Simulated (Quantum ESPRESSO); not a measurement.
# Tuning a hybrid functional on SiC (Moissanite 3C), part 2 of 3

How does the gap of SiC (Moissanite 3C) depend on the share of exact exchange in a hybrid functional?

Quantum ESPRESSO 7.5; DFT PBE, scalar-relativistic, plane waves, PseudoDojo norm-conserving pseudopotentials, table sr-pbe-0.4.1-standard (the session's first sound run).

So far, gap on the ground-state mesh (eV): step 2 (ground state) 1.36.

**3. Hybrid run, α = 0.01**

A share α of the semilocal exchange (in the screened form, of its short-range part) is replaced by exact exchange; cell, mesh and files are the same in all hybrid runs, which are listed by α.

This step: DFT PBE0-type hybrid, scalar-relativistic, plane waves, PseudoDojo norm-conserving pseudopotentials, table sr-pbe-0.4.1-standard (Quantum ESPRESSO 7.5).

Contents of scf.in:

```
&CONTROL
  calculation = 'scf'
  prefix      = 'x'
  outdir      = './tmp'
  pseudo_dir  = './pseudo'
  tprnfor     = .false.
  tstress     = .false.
/
&SYSTEM
  ibrav        = 0
  nat          = 2
  ntyp         = 2
  ecutwfc      = 82.0
  input_dft    = 'pbe0'
  occupations  = 'fixed'
  nbnd         = 6
  nqx1         = 4
  nqx2         = 4
  nqx3         = 4
  ecutfock     = 123
  exx_fraction = 0.01
/
&ELECTRONS
  conv_thr         = 1.0d-08
  mixing_beta      = 0.7
  electron_maxstep = 100
/
ATOMIC_SPECIES
 Si     28.0850  Si.upf
 C      12.0110  C.upf
CELL_PARAMETERS angstrom
     0.000000000    2.179000000    2.179000000
     2.179000000    0.000000000    2.179000000
     2.179000000    2.179000000    0.000000000
ATOMIC_POSITIONS crystal
 Si     0.000000000   0.000000000   0.000000000
 C      0.750000000   0.750000000   0.750000000
K_POINTS automatic
 4 4 4 0 0 0
```

Launch:

```
> OMP_NUM_THREADS=1 mpirun -n 8 pw.x -nk 8 -in scf.in > scf.out
```

What it wrote:

```text
[banner, memory and clock lines left out]
Program PWSCF v.7.5

     IMPORTANT: XC functional enforced from input :
     Exchange-correlation= PBE0
                           (   6   4   8   4   0   0   0)
     EXX-fraction              =        0.25
     Any further DFT definition will be discarded
     Please, verify this is what you really want

     EXX fraction changed:   0.01
     Message from routine setup :
     BEWARE: nonlinear core correction is not consistent with hybrid XC
     Message from routine setup:
     using ibrav=0 with symmetry is DISCOURAGED, use correct ibrav instead

     EXX: q-point mesh:     4    4    4
     EXX: setup a grid of 64 q-points centered on each k-point
     (k+q)-points:
   0.0000000   0.0000000   0.0000000         1    1
   0.1767767   0.1767767  -0.1767767         2    1
  -0.3535534  -0.3535534   0.3535534         3    1
  -0.1767767  -0.1767767   0.1767767         2   -1
   0.1767767  -0.1767767   0.1767767         2    4
   0.3535534   0.0000000   0.0000000         4    1
  -0.1767767  -0.5303301   0.5303301         5    1
   0.0000000  -0.3535534   0.3535534         6    1
  -0.3535534   0.3535534  -0.3535534         3    4
  -0.1767767   0.5303301  -0.5303301         5    4
  -0.7071068   0.0000000   0.0000000         7    1
   0.1767767  -0.5303301   0.5303301         5   -4
  -0.1767767   0.1767767  -0.1767767         2   -4
   0.0000000   0.3535534  -0.3535534         6   -1
   0.1767767   0.5303301  -0.5303301         5   -1
  -0.3535534   0.0000000   0.0000000         4   -1
[...]
0.5303301  -0.5303301   0.1767767         5   -9
   0.7071068  -0.3535534   0.0000000         8   -1
   0.1767767   0.5303301   0.5303301         5    2
  -0.3535534   0.0000000  -0.3535534         6    6
   0.0000000   0.0000000  -0.3535534         4   -9
  -0.5303301  -0.5303301   0.1767767         5   12
  -0.3535534  -0.3535534   0.0000000         6  -11
  -0.1767767  -0.1767767  -0.1767767         2    2

     G-vector sticks info

     bravais-lattice index     =            0
     lattice parameter (alat)  =       5.8233  a.u.
     unit-cell volume          =     139.6363 (a.u.)^3
     number of atoms/cell      =            2
     number of atomic types    =            2
     number of electrons       =         8.00
     number of Kohn-Sham states=            6
     kinetic-energy cutoff     =      82.0000  Ry
     charge density cutoff     =     328.0000  Ry
     cutoff for Fock operator  =     123.0000  Ry
     scf convergence threshold =      1.0E-08
     mixing beta               =       0.7000
     number of iterations used =            8  plain     mixing
     Exchange-correlation= PBE0
                           (   6   4   8   4   0   0   0)
     EXX-fraction              =        0.01

     celldm(1)=   5.823326  celldm(2)=   0.000000  celldm(3)=   0.000000
     celldm(4)=   0.000000  celldm(5)=   0.000000  celldm(6)=   0.000000

     crystal axes: (cart. coord. in units of alat)
               a(1) = (   0.000000   0.707107   0.707107 )
               a(2) = (   0.707107   0.000000   0.707107 )
               a(3) = (   0.707107   0.707107   0.000000 )

     reciprocal axes: (cart. coord. in units 2 pi/alat)
               b(1) = ( -0.707107  0.707107  0.707107 )
               b(2) = (  0.707107 -0.707107  0.707107 )
               b(3) = (  0.707107  0.707107 -0.707107 )

     PseudoPot. # 1 for Si read from file:
     ./pseudo/Si.upf
     Pseudo is Norm-conserving + core correction, Zval =  4.0
     Using radial grid of 1510 points,  6 beta functions with:
                l(1) =   0
                l(2) =   0
                l(3) =   1
                l(4) =   1
                l(5) =   2
                l(6) =   2

     PseudoPot. # 2 for C  read from file:
     ./pseudo/C.upf
     Pseudo is Norm-conserving + core correction, Zval =  4.0
     Using radial grid of 1248 points,  4 beta functions with:
                l(1) =   0
                l(2) =   0
                l(3) =   1
                l(4) =   1

     atomic species   valence    mass     pseudopotential
     Si                4.00    28.08500     Si( 1.00)
     C                 4.00    12.01100     C ( 1.00)

     24 Sym. Ops. (no inversion) found

   Cartesian axes

     site n.     atom                  positions (alat units)
         1        Si     tau(   1) = (   0.0000000   0.0000000   0.0000000  )
         2        C      tau(   2) = (   1.0606602   1.0606602   1.0606602  )

     number of k points=     8
                       cart. coord. in units 2pi/alat
        k(    1) = (   0.0000000   0.0000000   0.0000000), wk =   0.0312500
        k(    2) = (   0.1767767   0.1767767  -0.1767767), wk =   0.2500000
        k(    3) = (  -0.3535534  -0.3535534   0.3535534), wk =   0.1250000
        k(    4) = (   0.3535534   0.0000000   0.0000000), wk =   0.1875000
        k(    5) = (  -0.1767767  -0.5303301   0.5303301), wk =   0.7500000
        k(    6) = (   0.0000000  -0.3535534   0.3535534), wk =   0.3750000
        k(    7) = (  -0.7071068   0.0000000   0.0000000), wk =   0.0937500
        k(    8) = (  -0.7071068   0.3535534   0.0000000), wk =   0.1875000

     Dense  grid:    14067 G-vectors     FFT dimensions: (  36,  36,  36)

     EXX: ACE will be initialized later

     Initial potential from superposition of free atoms

     starting charge       7.9993, renormalised to       8.0000
     Starting wfcs are    8 randomized atomic wfcs

     per-process dynamical memory:    14.5 Mb

     Self-consistent Calculation

     iteration #  1     ecut=    82.00 Ry     beta= 0.70
     Davidson diagonalization with overlap
     ethr =  1.00E-02,  avg # of iterations =  3.8

     total energy              =     -20.37159047 Ry
     estimated scf accuracy    <       0.44590844 Ry

     iteration #  2     ecut=    82.00 Ry     beta= 0.70
     Davidson diagonalization with overlap
     ethr =  5.57E-03,  avg # of iterations =  2.0

     total energy              =     -20.51068689 Ry
     estimated scf accuracy    <       0.14115890 Ry

     iteration #  3     ecut=    82.00 Ry     beta= 0.70
     Davidson diagonalization with overlap
     ethr =  1.76E-03,  avg # of iterations =  1.8

     total energy              =     -20.52849603 Ry
     estimated scf accuracy    <       0.00336913 Ry

     iteration #  4     ecut=    82.00 Ry     beta= 0.70
     Davidson diagonalization with overlap
     ethr =  4.21E-05,  avg # of iterations =  4.4

     total energy              =     -20.53032756 Ry
     estimated scf accuracy    <       0.00279832 Ry

     iteration #  5     ecut=    82.00 Ry     beta= 0.70
     Davidson diagonalization with overlap
     ethr =  3.50E-05,  avg # of iterations =  2.0

     total energy              =     -20.53080930 Ry
     estimated scf accuracy    <       0.00000988 Ry

     iteration #  6     ecut=    82.00 Ry     beta= 0.70
     Davidson diagonalization with overlap
     ethr =  1.23E-07,  avg # of iterations =  5.2

     total energy              =     -20.53083341 Ry
     estimated scf accuracy    <       0.00002350 Ry

     iteration #  7     ecut=    82.00 Ry     beta= 0.70
     Davidson diagonalization with overlap
     ethr =  1.23E-07,  avg # of iterations =  2.0

     total energy              =     -20.53083654 Ry
     estimated scf accuracy    <       0.00000048 Ry

     iteration #  8     ecut=    82.00 Ry     beta= 0.70
     Davidson diagonalization with overlap
     ethr =  6.01E-09,  avg # of iterations =  3.5

     total energy              =     -20.53083689 Ry
     estimated scf accuracy    <       0.00000029 Ry

     iteration #  9     ecut=    82.00 Ry     beta= 0.70
     Davidson diagonalization with overlap
     ethr =  3.61E-09,  avg # of iterations =  1.4

     total energy              =     -20.53083691 Ry
     estimated scf accuracy    <       0.00000003 Ry

     iteration # 10     ecut=    82.00 Ry     beta= 0.70
     Davidson diagonalization with overlap
     ethr =  3.76E-10,  avg # of iterations =  1.9

     total energy              =     -20.53083690 Ry
     estimated scf accuracy    <       0.00000001 Ry

     iteration # 11     ecut=    82.00 Ry     beta= 0.70
     Davidson diagonalization with overlap
     ethr =  1.86E-10,  avg # of iterations =  2.0

     End of self-consistent calculation

          k = 0.0000 0.0000 0.0000 (  1807 PWs)   bands (ev):

    -5.8821   9.5527   9.5527   9.5527  15.7676  16.8148

          k = 0.1768 0.1768-0.1768 (  1760 PWs)   bands (ev):

    -4.6850   5.2384   8.9412   8.9412  15.5092  17.4172

          k =-0.3536-0.3536 0.3536 (  1772 PWs)   bands (ev):

    -2.3043   0.9768   8.4919   8.4919  14.9541  16.7379

          k = 0.3536 0.0000 0.0000 (  1748 PWs)   bands (ev):

    -4.2825   6.1947   7.6041   7.6041  13.5628  15.8669

          k =-0.1768-0.5303 0.5303 (  1747 PWs)   bands (ev):

    -1.9222   2.4593   5.5730   7.2273  13.2424  17.5061

          k = 0.0000-0.3536 0.3536 (  1750 PWs)   bands (ev):

    -2.8518   3.5858   5.1871   8.3601  15.0422  18.2948

          k =-0.7071 0.0000 0.0000 (  1724 PWs)   bands (ev):

    -0.8464   1.7195   6.3438   6.3438  10.8682  13.8431

          k =-0.7071 0.3536 0.0000 (  1744 PWs)   bands (ev):

    -0.6125   2.4948   4.5371   4.8307  14.7418  18.9886

     highest occupied, lowest unoccupied level (ev):     9.5527   10.8682

!    total energy              =     -20.53083691 Ry
     estimated scf accuracy    <          3.0E-11 Ry

     convergence has been achieved in  11 iterations

     Using ACE for calculation of exact exchange

     EXX grid:     3215 G-vectors     FFT dimensions: (  24,  24,  24)
     ACE projected onto     6 (nbndproj) and applied to     6 (nbnd) bands

     EXX: now go back to refine exchange calculation

     per-process dynamical memory:   101.0 Mb

     Self-consistent Calculation

     iteration #  1     ecut=    82.00 Ry     beta= 0.70
     Davidson diagonalization with overlap
     ethr =  1.86E-10,  avg # of iterations =  7.2

     total energy              =     -20.51770105 Ry
     estimated scf accuracy    <       0.00000081 Ry

     iteration #  2     ecut=    82.00 Ry     beta= 0.70
     Davidson diagonalization with overlap
     ethr =  1.01E-08,  avg # of iterations =  1.1

     total energy              =     -20.51770109 Ry
     estimated scf accuracy    <       0.00000007 Ry

     iteration #  3     ecut=    82.00 Ry     beta= 0.70
     Davidson diagonalization with overlap
     ethr =  8.19E-10,  avg # of iterations =  1.9

     End of self-consistent calculation

          k = 0.0000 0.0000 0.0000 (  1807 PWs)   bands (ev):

    -5.9863   9.5158   9.5158   9.5158  15.8119  16.8580

          k = 0.1768 0.1768-0.1768 (  1760 PWs)   bands (ev):

    -4.7849   5.1826   8.9017   8.9017  15.5506  17.4627

          k =-0.3536-0.3536 0.3536 (  1772 PWs)   bands (ev):

    -2.3971   0.9038   8.4503   8.4503  14.9951  16.7796

          k = 0.3536 0.0000 0.0000 (  1748 PWs)   bands (ev):

    -4.3809   6.1426   7.5588   7.5588  13.5967  15.9069

          k =-0.1768-0.5303 0.5303 (  1747 PWs)   bands (ev):

    -2.0133   2.3924   5.5203   7.1803  13.2751  17.5525

          k = 0.0000-0.3536 0.3536 (  1750 PWs)   bands (ev):

    -2.9455   3.5228   5.1328   8.3181  15.0809  18.3445

          k =-0.7071 0.0000 0.0000 (  1724 PWs)   bands (ev):

    -0.9354   1.6511   6.2927   6.2927  10.8933  13.8776

          k =-0.7071 0.3536 0.0000 (  1744 PWs)   bands (ev):

    -0.7011   2.4305   4.4795   4.7767  14.7785  19.0471

     highest occupied, lowest unoccupied level (ev):     9.5158   10.8933

!    total energy              =     -20.51770110 Ry
     estimated scf accuracy    <          3.0E-09 Ry

     convergence has been achieved in   3 iterations

     Using ACE for calculation of exact exchange
     ACE projected onto     6 (nbndproj) and applied to     6 (nbnd) bands

     total energy              =     -20.51770112 Ry
     Harris-Foulkes estimate   =     -20.51770112 Ry
     est. exchange err (dexx)  =       0.00000002 Ry
     - averaged Fock potential =       0.10954109 Ry
     + Fock energy (ACE)       =      -0.05477372 Ry

     EXX: now go back to refine exchange calculation

     per-process dynamical memory:   102.5 Mb

     Self-consistent Calculation

     iteration #  1     ecut=    82.00 Ry     beta= 0.70
     Davidson diagonalization with overlap
     ethr =  8.19E-10,  avg # of iterations =  1.0

     Threshold (ethr) on eigenvalues was too large:
     Diagonalizing with lowered threshold

     Davidson diagonalization with overlap
     ethr =  1.65E-11,  avg # of iterations =  1.9

     End of self-consistent calculation

          k = 0.0000 0.0000 0.0000 (  1807 PWs)   bands (ev):

    -5.9864   9.5155   9.5155   9.5155  15.8117  16.8580

          k = 0.1768 0.1768-0.1768 (  1760 PWs)   bands (ev):

    -4.7850   5.1825   8.9015   8.9015  15.5506  17.4627

          k =-0.3536-0.3536 0.3536 (  1772 PWs)   bands (ev):

    -2.3973   0.9037   8.4501   8.4501  14.9950  16.7796

          k = 0.3536 0.0000 0.0000 (  1748 PWs)   bands (ev):

    -4.3810   6.1424   7.5586   7.5586  13.5968  15.9069

          k =-0.1768-0.5303 0.5303 (  1747 PWs)   bands (ev):

    -2.0134   2.3923   5.5201   7.1801  13.2751  17.5524

          k = 0.0000-0.3536 0.3536 (  1750 PWs)   bands (ev):

    -2.9457   3.5227   5.1327   8.3179  15.0809  18.3444

          k =-0.7071 0.0000 0.0000 (  1724 PWs)   bands (ev):

    -0.9356   1.6510   6.2925   6.2925  10.8934  13.8776

          k =-0.7071 0.3536 0.0000 (  1744 PWs)   bands (ev):

    -0.7014   2.4304   4.4794   4.7767  14.7784  19.0469

     highest occupied, lowest unoccupied level (ev):     9.5155   10.8934

!    total energy              =     -20.51770112 Ry
     estimated scf accuracy    <          1.6E-09 Ry

     convergence has been achieved in   1 iterations

     Using ACE for calculation of exact exchange
     ACE projected onto     6 (nbndproj) and applied to     6 (nbnd) bands
     BEWARE: negative dexx:  -0.578E-10

!!   total energy              =     -20.51770112 Ry
     Harris-Foulkes estimate   =     -20.51770112 Ry
     est. exchange err (dexx)  =          5.8E-11 Ry
     - averaged Fock potential =       0.10954781 Ry
     + Fock energy (ACE)       =      -0.05477410 Ry

     EXX self-consistency reached

     XML data file, charge density, pseudopotentials, collected wavefunctions
```

The job ended after 4.4 s (8 MPI ranks of Intel Xeon at 2.60GHz (Ice Lake), shared host; peak memory 0.14 GiB).

This step gave:

```yaml
free_energy: -279.1575 eV
energy_per_atom: -139.5788 eV
gap_on_the_mesh_of_this_run: 1.378 eV
```

At α = 0.01 the gap is 1.378 eV.

**4. Hybrid run, α = 0.05**

The geometry of step 3 again, with the exact exchange changed.

scf.in, as its differences from that of step 3:

```diff
@@ -20,3 +20,3 @@
   ecutfock     = 123
-  exx_fraction = 0.01
+  exx_fraction = 0.05
 /
```

What it wrote:

```text
[banner, memory and clock lines left out]
Program PWSCF v.7.5

     IMPORTANT: XC functional enforced from input :
     Exchange-correlation= PBE0
                           (   6   4   8   4   0   0   0)
     EXX-fraction              =        0.25
     Any further DFT definition will be discarded
     Please, verify this is what you really want

     EXX fraction changed:   0.05
     Message from routine setup :
     BEWARE: nonlinear core correction is not consistent with hybrid XC
[...]
convergence has been achieved in   2 iterations

     Using ACE for calculation of exact exchange
     ACE projected onto     6 (nbndproj) and applied to     6 (nbnd) bands
     BEWARE: negative dexx:  -0.938E-08

!!   total energy              =     -20.46525720 Ry
     Harris-Foulkes estimate   =     -20.46525721 Ry
     est. exchange err (dexx)  =          9.4E-09 Ry
     - averaged Fock potential =       0.54798937 Ry
     + Fock energy (ACE)       =      -0.27399763 Ry

     EXX self-consistency reached

     XML data file, charge density, pseudopotentials, collected wavefunctions
```

It took 4.5 s on 8 MPI ranks; peak memory 0.14 GiB; 34 s of CPU time.

At α = 0.05 the gap is 1.627 eV, +249 meV from α = 0.01.

**5. Hybrid run, α = 0.1**

The geometry of step 4 again, with the exact exchange changed.

scf.in, as its differences from that of step 4:

```diff
@@ -20,3 +20,3 @@
   ecutfock     = 123
-  exx_fraction = 0.05
+  exx_fraction = 0.1
 /
```

What it wrote:

```text
[banner, memory and clock lines left out]
Program PWSCF v.7.5

     IMPORTANT: XC functional enforced from input :
     Exchange-correlation= PBE0
                           (   6   4   8   4   0   0   0)
     EXX-fraction              =        0.25
     Any further DFT definition will be discarded
     Please, verify this is what you really want

     EXX fraction changed:   0.10
     Message from routine setup :
     BEWARE: nonlinear core correction is not consistent with hybrid XC
[...]
convergence has been achieved in   3 iterations

     Using ACE for calculation of exact exchange
     ACE projected onto     6 (nbndproj) and applied to     6 (nbnd) bands
     BEWARE: negative dexx:  -0.436E-08

!!   total energy              =     -20.39992200 Ry
     Harris-Foulkes estimate   =     -20.39992200 Ry
     est. exchange err (dexx)  =          4.4E-09 Ry
     - averaged Fock potential =       1.09657249 Ry
     + Fock energy (ACE)       =      -0.54830954 Ry

     EXX self-consistency reached

     XML data file, charge density, pseudopotentials, collected wavefunctions
```

It took 4.5 s on 8 MPI ranks; peak memory 0.15 GiB; 34 s of CPU time.

At α = 0.1 the gap is 1.942 eV, +315 meV from α = 0.05.

**6. Hybrid run, α = 0.15**

The geometry of step 5 again, with the exact exchange changed.

scf.in, as its differences from that of step 5:

```diff
@@ -20,3 +20,3 @@
   ecutfock     = 123
-  exx_fraction = 0.1
+  exx_fraction = 0.15
 /
```

What it wrote:

```text
[banner, memory and clock lines left out]
Program PWSCF v.7.5

     IMPORTANT: XC functional enforced from input :
     Exchange-correlation= PBE0
                           (   6   4   8   4   0   0   0)
     EXX-fraction              =        0.25
     Any further DFT definition will be discarded
     Please, verify this is what you really want

     EXX fraction changed:   0.15
     Message from routine setup :
     BEWARE: nonlinear core correction is not consistent with hybrid XC
[...]
convergence has been achieved in   1 iterations

     Using ACE for calculation of exact exchange
     ACE projected onto     6 (nbndproj) and applied to     6 (nbnd) bands
     BEWARE: negative dexx:  -0.923E-08

!!   total energy              =     -20.33482550 Ry
     Harris-Foulkes estimate   =     -20.33482550 Ry
     est. exchange err (dexx)  =          9.2E-09 Ry
     - averaged Fock potential =       1.64585868 Ry
     + Fock energy (ACE)       =      -0.82292817 Ry

     EXX self-consistency reached

     XML data file, charge density, pseudopotentials, collected wavefunctions
```

It took 6 s on 8 MPI ranks; peak memory 0.15 GiB; 47 s of CPU time.

At α = 0.15 the gap is 2.260 eV, +318 meV from α = 0.1.

(Continued in part 3 of 3.)

[Launcher and loader lines and one remark on files are left out of these logs.]

[Logs are printed without paths, hosts, clocks, repeated set-up lines and the standing remarks that a program may print on its own settings, such as how far it seeks lower states.]

[Hosts, paths, dates, database ids (printed as entryN), source tags and the programs' standing remarks are cut or masked in the printed files.]
